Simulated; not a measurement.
# IrO2 (P4_2/mnm): pressure against volume, fitted and tested on a withheld row

System: IrO2 (P4_2/mnm), 4 O and 2 Ir in the cell. From the study “IrO2 (P4_2/mnm): zone-centre modes under pressure”.

Method: DFT LDA, scalar-relativistic, plane waves, PAW; PAW set soft_1. Settings shared by all rows: cutoff 420 eV. Spin-orbit coupling is left out, which can matter for the heavy elements here. The PAW files were made for PBE; the program adapts parts of them to the functional of the run, but their partial waves stay those of PBE, an approximation that was not tested in this session. Only the zone centre was solved, so an instability at another wavevector cannot show here.

Each row is one cell with its response, relaxed at fixed volume as far as symmetry leaves anything free; energies are extrapolated to zero smearing, and E0 is that at rest; shape and atoms are relaxed in each cell where symmetry leaves them free; all runs use 8×8×12 k points and Methfessel-Paxton smearing of 0.2 eV.

Results; the value marked ? is withheld:

```csv
volume (Å³/atom),pressure (GPa)
9.2427,41.88
9.4481,31.56
9.6535,22.32
9.8589,14.04
10.064,?
10.167,3.22
10.27,0.00
10.475,-5.93
10.68,-11.22
10.886,-15.95
```

Fit the rows given and predict the pressure at volume = 10.064 Å³/atom.

**Law.** The bulk modulus is B = −dP/d ln V, and it changes with volume, so the pressure is fitted as a parabola in u = ln(V/10.167). In symbols, P = c0 + c1 u + c2 u², with pressure in GPa.

**Fit.** Least squares on 9 rows gives c0 = 3.1844, c1 = -331.278 and c2 = 771.514.

| volume (Å³/atom) | u | computed | fit | computed − fit |
| --- | --- | --- | --- | --- |
| 9.2427 | -0.095313 | 41.88 | 41.768 | 0.112 |
| 9.4481 | -0.073334 | 31.56 | 31.627 | -0.067 |
| 9.6535 | -0.051827 | 22.32 | 22.426 | -0.106 |
| 9.8589 | -0.030773 | 14.04 | 14.109 | -0.069 |
| 10.167 | 0 | 3.22 | 3.184 | 0.036 |
| 10.27 | 0.01008 | 0.00 | -0.076 | 0.076 |
| 10.475 | 0.029844 | -5.93 | -6.015 | 0.085 |
| 10.68 | 0.049226 | -11.22 | -11.253 | 0.033 |
| 10.886 | 0.06833 | -15.95 | -15.850 | -0.100 |

At V = 10.167, where u = 0, the slope gives B = −dP/d ln V = 331 GPa. The fit crosses zero pressure at u = 0.00984, V = 10.27 Å³/atom.

**Prediction.** At volume = 10.064 Å³/atom, u = -0.010182, so the law predicts 6.638 GPa. The computed value is 6.63 GPa, 0.008 below the prediction. The row lies between fitted rows, so this is an interpolation. The miss is smaller than the rms residual of the fit, 0.081.

Wall times in the study that this comes from, which may hold more runs than are used here (LDA, IrO2, 6 atoms, cutoff 420 eV), all on 8 threads of AMD EPYC 7B13 (Zen 3), shared host:

| run | k-mesh | runs | wall time |
| --- | --- | --- | --- |
| cell relaxation | 4×4×6 | 1 | 2.2 s |
| cell relaxation | 8×8×12 | 11 | 4.1 to 11 s each |
| DFPT phonons | 8×8×12 | 10 | 29 to 38 s each |

[Logs are printed without paths, hosts, clocks, repeated set-up lines and the standing remarks that a program may print on its own settings, such as how far it seeks lower states.]

[Hosts, paths, dates, database ids (printed as entryN), source tags and the programs' standing remarks are cut or masked in the printed files.]
